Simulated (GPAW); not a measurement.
**BeSe (F-43m): refractive index against wavelength**

The refractive index of BeSe (F-43m) below the direct gap (4.70 eV on the mesh) is read from one computed spectrum, n = √(Re ε).

It takes space group F-43m (No. 216, cubic). The conventional cell has a = 5.070 Å, b = 5.070 Å, c = 5.070 Å, α = 90.00°, β = 90.00°, γ = 90.00°. Around Se on site c lie 4 Be at 2.20 Å. Be on site a is surrounded by 4 Se at 2.20 Å.

Method: GPAW 26.7.0, PBE, RPA, k-mesh 12×12×12, local fields up to 60 eV, Lorentzian half width 0.15 eV.

Launch of the response step: `OMP_NUM_THREADS=1 python df.py`. The run took 47 s, its band step included, on 1 thread of Arm Neoverse V2, on a shared host.

| wavelength (nm) | photon energy E (eV) | n |
| --- | --- | --- |
| 1064 | 1.165 | 2.4104 |
| 850 | 1.459 | 2.4276 |
| 700 | 1.771 | ? |
| 633 | 1.959 | 2.4677 |
| 532 | 2.331 | 2.5083 |
| 450 | 2.755 | 2.5685 |
| 405 | 3.061 | 2.6238 |

In the single-oscillator model n² − 1 = E₀E_d/(E₀² − E²), so 1/(n² − 1) = E₀/E_d − E²/(E₀E_d) is linear in E².

Working, on the rows shown:

| x = E² (eV²) | y = 1/(n² − 1) |
| --- | --- |
| 1.35784 | 0.207899 |
| 2.12762 | 0.204363 |
| 3.83641 | 0.196481 |
| 5.43137 | 0.18898 |
| 7.59115 | 0.178661 |
| 9.37179 | 0.169943 |

Means: x̄ = 4.9527, ȳ = 0.19105. Σ(x − x̄)(y − ȳ) = -0.2312, Σ(x − x̄)² = 48.87. Slope = -0.2312 / 48.87 = -0.004731; intercept = ȳ − slope · x̄ = 0.21449. Turned back into n, the line misses the rows shown by at most 0.0014.

Problem. Fill in the last column of the withheld row.

Solution. At x = 3.1372 the line gives y = 0.19964, that is 2.4513. The run gave 2.4509, so the interpolation is off by 0.00041, 0.2 % of the range in the table.

Refitted with all rows, the slope is -0.004733 and the intercept 0.21451. These give E₀ = √(intercept/−slope) = 6.73 eV and E_d = E₀/intercept = 31.4 eV; E₀ is 1.4 times the direct gap. The electronic limit at long wavelengths, without lattice vibrations, is n = √(1 + 1/intercept) = 2.379. The cell comes from an older database entry, whose edges can be off by a per cent or so. Excitons are left out; PBE gaps are as a rule too small. The values come from a sum over the points of one k-mesh and carry its error, which grows as the direct gap shrinks. Spin-orbit coupling is left out.
